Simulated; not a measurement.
# ScSi2 with a Sc vacancy: unfolded bands

Wanted: the spectral function A(k,E) of ScSi2 with a Sc vacancy along the parent's path.

Calculated with an electronic-structure code; DFT, PBE, plane-wave PAW, default files, scalar-relativistic.

This is a report of a sequence of runs, with most program output left out.

### Step 1. The host crystal

It takes space group P6/mmm (No. 191, hexagonal). Conventional cell: a = 3.660 Å, b = 3.660 Å, c = 3.870 Å, α = 90.00°, β = 90.00°, γ = 120.00°. Nearest to Sc lie 12 Si at 2.87 Å. Nearest to Si lie 3 Si at 2.11 Å and 6 Sc at 2.87 Å. Farther neighbours are not listed.

### Step 2. The host crystal

The perfect host is the reference for the supercell.

Input file input.yaml:

```yaml
crystal:
  lattice:
    - [3.66, 0.0, 0.0]
    - [-1.83, 3.1696529779, 0.0]
    - [0.0, 0.0, 3.87]
  atoms:
    - { symbol: Sc, position: [0.0, 0.0, 0.0] }
    - { symbol: Si, position: [0.6666666667, 0.3333333333, 0.5] }
    - { symbol: Si, position: [0.3333333333, 0.6666666667, 0.5] }
kpoints:
  mp_grid: { grid: [6, 6, 6] }
scf:
  occupations: { method: fermi_dirac, width: 0.05 }
  n_extra_bands: 4
hamiltonian:
  xc: pbe
  pseudopotentials: { kind: paw }
output:
  forces: true
  stress: true
```

On the command line:

```sh
$ dft run input.yaml --threads 2 --pin off --max-ram 6144MiB --backend cpu --events-out ev --progress --plain --runs-dir out
```

Elapsed: 0.57 s, on 2 threads of Arm Neoverse V2, shared host; peak memory 0.33 GiB; 1 s of CPU time.

Numbers from this step:

```
free energy             : -3407.7115 eV
energy at zero smearing : -3407.7043 eV
smearing term TS        : 0.01426 eV
Fermi energy            : 12.77 eV
symmetry operations     : 24
pressure                : 25.16 GPa
```

At this lattice the functional leaves a pressure of 25.2 GPa, which widens the bands against the functional's own equilibrium.

The run ends at a pressure of 25.16 GPa.

### Step 3. Relaxing the atoms

System of this step: Sc7Si16. The cell holds 23 atoms: 7 Sc and 16 Si. Its edges and angles: a = 7.427 Å, b = 7.427 Å, c = 8.280 Å, α = 75.9°, β = 104.1°, γ = 62.8°. It derives from ScSi2. How the cell was made: vacancy; removed: Sc. Nearest the centre at fractional (0.875, 0.625, 0.250): Si18 at 2.87 Å, Si16 at 2.87 Å, Si21 at 2.87 Å, Si19 at 2.87 Å, Si13 at 2.87 Å, Si12 at 2.87 Å, Si17 at 2.87 Å, Si11 at 2.87 Å.

Atoms near a foreign or missing neighbour move off the ideal sites, so they are relaxed first.

Input file input.yaml:

```yaml
crystal:
  lattice:
    - [-5.49, 3.1696529779, 3.87]
    - [-5.49, 3.1696529779, -3.87]
    - [-3.66, -6.3393059558, -3.87]
  atoms:
    - { symbol: Sc, position: [0.625, 0.875, 0.75] }
    - { symbol: Sc, position: [0.125, 0.375, 0.75] }
    - { symbol: Sc, position: [0.25, 0.75, 0.5] }
    - { symbol: Sc, position: [0.75, 0.25, 0.5] }
    - { symbol: Sc, position: [0.375, 0.125, 0.25] }
    - { symbol: Sc, position: [0.5, 0.5, 0.0] }
    - { symbol: Sc, position: [0.0, 0.0, 0.0] }
    - { symbol: Si, position: [0.6666666666, 0.6666666667, 0.5] }
    - { symbol: Si, position: [0.1666666667, 0.1666666666, 0.5] }
    - { symbol: Si, position: [0.2916666667, 0.5416666667, 0.25] }
    - { symbol: Si, position: [0.7916666667, 0.0416666667, 0.25] }
    - { symbol: Si, position: [0.9166666666, 0.4166666666, 0.0] }
    - { symbol: Si, position: [0.4166666666, 0.9166666666, 0.0] }
    - { symbol: Si, position: [0.5416666667, 0.2916666666, 0.75] }
    - { symbol: Si, position: [0.0416666666, 0.7916666666, 0.75] }
    - { symbol: Si, position: [0.8333333333, 0.8333333333, 0.5] }
    - { symbol: Si, position: [0.3333333334, 0.3333333334, 0.5] }
    - { symbol: Si, position: [0.4583333334, 0.7083333333, 0.25] }
    - { symbol: Si, position: [0.9583333334, 0.2083333333, 0.25] }
    - { symbol: Si, position: [0.0833333334, 0.5833333333, 0.0] }
    - { symbol: Si, position: [0.5833333333, 0.0833333333, 0.0] }
    - { symbol: Si, position: [0.7083333333, 0.4583333333, 0.75] }
    - { symbol: Si, position: [0.2083333333, 0.9583333333, 0.75] }
kpoints:
  mp_grid: { grid: [6, 6, 6] }
scf:
  occupations: { method: fermi_dirac, width: 0.05 }
  n_extra_bands: 24
hamiltonian:
  xc: pbe
  pseudopotentials: { kind: paw }
output:
  forces: true
relax:
  f_tol: 0.04
  max_steps: 40
```

The job ended after 5.1 min (2 threads; peak memory 1.5 GiB).

This run has no spin polarisation although its electron count is odd.

The steps of the relaxation:

```
step  energy less that of the first step (eV)  largest force component (eV/Å)
   1                                   0.0000                          0.2870
   2                                  -0.1610                          0.1409
   3                                  -0.2053                          0.1389
   4                                  -0.2299                          0.1429
   5                                  -0.4953                          0.6364
   6                                  -1.1573                          0.7620
   7                                  -1.9687                          0.4771
   8                                  -2.1192                          1.4092
   9                                  -2.3281                          0.0737
  10                                  -2.3314                          0.0223
```

Forces are held to the 8 operations that the run works with; a distortion that breaks them can't arise in this run.

The atoms that moved most (Å):

```
atom      dx      dy      dz  length
Si19   0.258  -0.149  -0.808   0.861
Si11  -0.258   0.149   0.808   0.861
Si10  -0.258   0.149  -0.808   0.861
Si18   0.258  -0.149   0.808   0.861
 Sc4  -0.169  -0.329   0.000   0.370
 Sc3  -0.200  -0.311   0.000   0.370
 Sc6   0.200   0.311   0.000   0.370
 Sc7   0.169   0.329   0.000   0.370
```

This step gave:

```yaml
free_energy: -25126.0972 eV
energy_at_zero_smearing: -25126.0464 eV
smearing_term_ts: 0.1017 eV
fermi_energy: 11.54 eV
symmetry_operations: 8
```

The relaxation ends 101 meV an atom lower, with a largest force component of 0.022 eV/Å.

### Step 4. Unfolding onto the small cell

The supercell folds the bands of 8 small cells together. Projecting each state on the small cell's wave vectors undoes that and gives the initial-state part of what angle-resolved photoemission maps, without matrix elements.

Input file input.yaml:

```yaml
crystal:
  lattice:
    - [-5.49, 3.1696529779, 3.87]
    - [-5.49, 3.1696529779, -3.87]
    - [-3.66, -6.3393059558, -3.87]
  atoms:
    - { symbol: Sc, position: [0.6329618137, 0.8670381863, 0.7659236274] }
    - { symbol: Sc, position: [0.1170381863, 0.3829618137, 0.7340763726] }
    - { symbol: Sc, position: [0.27665322, 0.7261930823, 0.5504601377] }
    - { symbol: Sc, position: [0.7738069177, 0.22334678, 0.5504601377] }
    - { symbol: Sc, position: [0.375, 0.125, 0.25] }
    - { symbol: Sc, position: [0.47334678, 0.5238069177, -0.0504601377] }
    - { symbol: Sc, position: [-0.0238069177, 0.02665322, -0.0504601377] }
    - { symbol: Si, position: [0.6424641778, 0.6817345961, 0.4728774665] }
    - { symbol: Si, position: [0.1546120626, 0.1695867113, 0.4728774665] }
    - { symbol: Si, position: [0.2108239239, 0.669486357, 0.25] }
    - { symbol: Si, position: [0.919486357, -0.0391760761, 0.25] }
    - { symbol: Si, position: [0.9317345961, 0.3924641778, 0.0271225335] }
    - { symbol: Si, position: [0.4195867113, 0.9046120626, 0.0271225335] }
    - { symbol: Si, position: [0.5341867059, 0.2841867059, 0.75] }
    - { symbol: Si, position: [0.0341867059, 0.7841867059, 0.75] }
    - { symbol: Si, position: [0.8182654039, 0.8575358222, 0.4728774665] }
    - { symbol: Si, position: [0.3304132887, 0.3453879374, 0.4728774665] }
    - { symbol: Si, position: [0.5391760761, 0.580513643, 0.25] }
    - { symbol: Si, position: [0.830513643, 0.2891760761, 0.25] }
    - { symbol: Si, position: [0.1075358222, 0.5682654039, 0.0271225335] }
    - { symbol: Si, position: [0.5953879374, 0.0804132887, 0.0271225335] }
    - { symbol: Si, position: [0.7158132941, 0.4658132941, 0.75] }
    - { symbol: Si, position: [0.2158132941, 0.9658132941, 0.75] }
kpoints:
  mp_grid: { grid: [6, 6, 6] }
scf:
  occupations: { method: fermi_dirac, width: 0.05 }
  n_extra_bands: 24
hamiltonian:
  xc: pbe
  pseudopotentials: { kind: paw }
output:
  forces: true
  stress: true
  dos:
    projected:
      site_lists:
        Sc1: [0, 1]
        Sc3: [2, 3, 5, 6]
        Sc5: [4]
        Si8: [7, 8, 11, 12, 15, 16, 19, 20]
        Si10: [9, 10, 17, 18]
        Si14: [13, 14, 21, 22]
    de: 0.05
    e_range: [-30, 12]
    method: { smearing: { sigma: 0.1, scheme: gaussian } }
  eigenstates:
    kpoints:
      - [0.0, 0.0, 0.0]
      - [-0.0625, -0.0625, -0.125]
      - [-0.125, -0.125, -0.25]
      - [-0.1875, -0.1875, -0.375]
      - [-0.25, -0.25, -0.5]
      - [-0.3125, -0.3125, 0.375]
      # [... 34 more points ...]
      - [0.375, 0.375, 0.250001]
      - [0.5, -0.5, 0.166668]
    e_range: [-9.0, 4.0]
    unfold: { supercell_matrix: [[-1, 1, 1], [-1, 1, -1], [-2, -2, -1]] }
```

Elapsed: 97 s, on 2 threads; peak memory 1.7 GiB.

Numbers from this step:

| Quantity | Value |
| --- | --- |
| pressure | 19.56 GPa |
| zero of energy | Fermi level |
| share of occupied states in no projected shell | 0.0126 of the occupied states in the window |
| DOS at the Fermi level | 12.47 states/eV/cell |

A(k,E), total over k along the path and E. Zero: Fermi level.

Ten even steps from '_' (0.01 eV⁻¹) to '@' (2.47 eV⁻¹), each cell a mean:
```
++++++++======----::::------++++++++++==++**--++++++**++====
@@%%####**====--==::::--++##@@@@==--==**==--==++==------==--
--==========--::::======**++----**==--++++++==::......------
::::::::::::..::--::--------::::::******++====--::::::--::..
::::....::--::::::--==++....--::--**@@**====##**++==--::::..
==--........::--::::------::::======--**@@@@==--::::::::....
--::--::......==::----....::::----::::----::......________..
....::::....::..==--__..--::::....::--==++++::....__..______
::..::==++----------::........::----------====::....________
##++--::==**==::....::::::==++##++==--::....::--::..__....::
####**++--::::........::--++**##==::......__--::::--....::::
..::::----::..__________::--::..::..________..::--==++==..::
::--....::==::________..::::--::..::..________....::--::::..
__..::....__::________..::--____......______..::....--++--::
____::______..________::::..______......______....::::::--..
____....______--____::::::..________........__..--::____--++
____....______......::..::____________........::==..______..
______....____..--==::::______________________..::..________
________________....______________________________--________
________::______........____________..____________..::______
________....______..::..______________..____________--==--..
________..____::..____________________..______________..::==
```
Columns: k along the path (Å⁻¹) from 0 to 5.08 (not evenly spaced); rows upwards: E (eV) from -8.7 to 2.56.

Peaks of A(k,E) at the labelled points: for each region the eleven nearest the zero at most, each over 6 % of that point's highest, and the highest may be left out; weight and spread sum the levels within three half widths or 0.3 eV, so near peaks share levels. Peaks of the spectral function, the first 40 of 62 rows:

```
point  weight on  E (eV)  A (1/eV)  weight near the peak  rms spread of levels (eV)
    Γ      total   -5.94     0.295                  0.19                      0.164
    Γ      total   -3.92     0.933                 0.408                      0.031
    Γ      total   -2.64     2.269                 2.298                      0.226
    Γ      total   -2.32     2.472                 1.661                      0.162
    Γ      total    -1.7     0.689                 0.328                      0.135
    Γ      total    -0.8     1.132                 0.474                      0.062
    Γ      total   -0.18     1.545                 0.962                      0.168
    Γ      total    0.96     1.065                 0.545                      0.157
    Γ      total    1.88     3.151                 2.033                      0.146
    Γ      total    2.56     1.405                 0.841                      0.136
    M      total   -3.78     1.686                 0.885                      0.101
    M      total      -3      0.75                 0.339                      0.169
    M      total    -2.1     3.016                 1.558                      0.091
    M      total    -1.4     0.334                 0.098                      0.139
    M      total   -0.74     0.414                 0.211                      0.205
    M      total    0.32     1.153                 0.665                      0.099
    M      total    0.98     0.938                 0.742                      0.166
    M      total    1.32     1.405                 1.084                      0.221
    M      total    1.92     1.131                 1.159                      0.294
    M      total    2.22     1.252                 1.329                      0.294
    M      total    2.62      1.33                 0.983                      0.199
    K      total   -5.42     0.133                 0.054                      0.226
    K      total   -4.86     0.206                 0.079                      0.078
    K      total   -3.82      0.24                 0.138                      0.158
    K      total   -2.54     0.576                 0.333                      0.172
    K      total   -1.52     1.803                 1.383                      0.129
    K      total    -1.3     2.028                 1.476                      0.184
    K      total   -0.22     0.737                 0.453                      0.158
    K      total     0.7     1.125                 0.695                      0.199
    K      total    1.12     0.733                 0.787                       0.29
    K      total    1.84     1.626                 1.156                      0.165
    A      total   -5.92      0.64                 0.521                      0.222
    A      total   -5.48      0.67                 0.573                      0.246
    A      total   -2.56     0.398                 0.177                      0.121
    A      total   -1.54     1.802                 1.514                      0.209
    A      total   -1.18     1.946                 1.459                      0.192
    A      total    -0.3     3.567                  2.06                      0.137
    A      total    0.86     1.684                 0.997                      0.128
    A      total    1.06     1.562                 1.447                      0.217
    A      total    1.34     1.517                 1.094                      0.198
```

The DOS has structure finer than the step of the table below, so its rows give means over 1 eV, whole bins alone (the curve runs from -30.0 to 2.33 eV). Peaks (eV: height): total -28.2: 60.4, -27.7: 71.8; Si 3p -4.3: 8.69, -3.4: 8.40, -3.2: 8.63, 1.7: 4.15; Sc 3d -0.1: 6.02, 1.1: 8.79; Si 3s -11.2: 3.45, -10.6: 3.58, -10.1: 4.07, -7.7: 2.35; Sc 4p* 0.0: 0.987, 1.1: 1.55.

* holds the states left over by the projection beside any projected weight of its own. The DOS by E, zero at the Fermi level; means over each step; values in states/eV/cell:

```
E (eV)    total   Si 3p    Sc 3d    Si 3s  Sc 4p*    Sc 4s    Sc 3p
   -29  0.00295  4.4e-5        0   7.7e-6       0   2.1e-6  0.00289
   -28     38.0   0.570   0.0278    0.101       0   0.0320     37.3
   -27     3.97  0.0427  0.00524  0.00691       0  0.00502     3.91
   -26        0       0        0        0       0        0        0
   -25        0       0        0        0       0        0        0
   -24        0       0        0        0       0        0        0
   -23        0       0        0        0       0        0        0
   -22        0       0        0        0       0        0        0
   -21        0       0        0        0       0        0        0
   -20        0       0        0        0       0        0        0
   -19        0       0        0        0       0        0        0
   -18        0       0        0        0       0        0        0
   -17        0       0        0        0       0        0        0
   -16        0       0        0        0       0        0        0
   -15        0       0        0        0       0        0        0
   -14        0       0        0   2.7e-5       0   1.3e-5        0
   -13     1.56   0.173   0.0144     1.02  0.0104    0.338        0
   -12     3.94   0.833   0.0948     2.54  0.0628    0.406        0
   -11     5.21    1.45    0.289     3.13  0.0960    0.240        0
   -10     4.96    1.57    0.420     2.84  0.0711   0.0658        0
    -9     3.16    1.41    0.222     1.39  0.0406    0.102        0
    -8     5.20    2.66    0.385     1.99  0.0725   0.0934        0
    -7     3.47    1.97    0.293     1.10  0.0412   0.0620        0
    -6     6.08    4.42    0.468    0.849  0.0819    0.266        0
    -5     8.76    6.86    0.813    0.623   0.138    0.320        0
    -4     10.3    8.14     1.20    0.458   0.201    0.298        0
    -3     10.8    7.62     2.25    0.486   0.263    0.218        0
    -2     8.42    4.70     2.83    0.482   0.303    0.102        0
    -1     7.39    2.65     3.58    0.545   0.464    0.157        0
     0     10.8    3.50     5.09     1.09   0.858    0.272        0
     1     13.3    3.46     6.94     1.24    1.25    0.450        0
```

Sums over each group's atoms; a table of it gives point samples, which can step over narrow peaks. DOS of the group against E, zero at the Fermi level; 7 of 15 lines; values in states/eV:

```
E (eV)  Si8: Si 3p  Si14: Si 3p  Si10: Si 3p  Sc3: Sc 3d  Si8: Si 3s  Sc1: Sc 3d  Si10: Si 3s
   -28       0.319        0.152       0.0605      0.0171      0.0532     0.00450       0.0141
   -26           0            0            0           0           0           0            0
   -24           0            0            0           0           0           0            0
   -22           0            0            0           0           0           0            0
   -20           0            0            0           0           0           0            0
   -18           0            0            0           0           0           0            0
   -16           0            0            0           0           0           0            0
   -14           0            0            0           0           0           0            0
   -12       0.353        0.134        0.326      0.0499        1.21      0.0224        0.722
   -10       0.767        0.584        0.461       0.293        2.16       0.163        0.435
    -8        1.24        0.739        0.653       0.219        1.12      0.0897        0.337
    -6        2.04        0.948         1.50       0.319       0.479      0.0893        0.153
    -4        3.91         2.71         1.69       0.698       0.235       0.293        0.110
    -2        3.06        0.784        0.693        1.48       0.201       0.758        0.212
     0        1.65        0.967         1.43        3.05       0.608        1.94        0.327
     2        1.69        0.688         1.12        5.76       0.675        3.89        0.247
```

Simulated valence spectra by photon energy, shown to 13 eV, since a deeper line would dwarf them at some energies; the 100 % can be that line's tail at the edge; this run's widths, added to any smearing of the DOS itself: Gaussian 0.2 eV, Lorentzian 0.1 eV plus 0.03 an eV of depth. Intensity against binding energy, zero at the Fermi level; values in % of the maximum within 13 eV:

```
binding energy (eV)  21.2 eV  40.8 eV  1486.7 eV  9251.7 eV
               -1.0     1.45     1.49       1.83       1.03
               -0.5     3.37     3.42       3.05       1.81
                0.0     58.9     58.9       35.4       22.7
                0.5     88.6     88.7       56.9       38.4
                1.0     71.0     70.7       37.1       20.9
                1.5     63.2     63.5       37.0       19.0
                2.0     58.4     59.6       43.1       21.7
                2.5     61.6     63.7       54.4       26.6
                3.0     50.7     53.4       53.4       24.3
                3.5     37.5     40.8       53.6       26.0
                4.0     31.7     35.3       54.3       26.6
                4.5     28.7     32.2       55.5       30.3
                5.0     24.2     27.7       55.1       33.0
                5.5     18.7     22.0       50.9       32.8
                6.0     15.1     18.1       49.6       36.7
                6.5     10.8     13.2       42.9       35.0
                7.0     9.61     12.0       45.7       40.0
                7.5     11.4     14.6       60.8       54.9
                8.0     11.8     15.4       69.4       63.7
                8.5     10.1     13.3       62.6       58.5
                9.0     8.03     10.8       54.6       51.9
                9.5     8.52     11.6       60.5       58.8
               10.0     12.7     17.4       94.2       93.3
               10.5     11.6     16.9       99.9       99.9
               11.0     7.61     14.5       95.6       96.9
               11.5        -     12.6       93.4       96.0
               12.0        -     9.48       79.7       82.9
               12.5        -     6.60       61.0       64.3
```

(Continued in part 2 of 2.)

[Logs are printed without paths, hosts, clocks, repeated set-up lines and the standing remarks that a program may print on its own settings, such as how far it seeks lower states.]

[Hosts, paths, dates, database ids (printed as entryN), source tags and the programs' standing remarks are cut or masked in the printed files.]

[Maps of the electrostatic potential energy from the program leave out the sawtooth potential of an applied field or a dipole correction, so their vacuum need not be flat; work functions include it.]
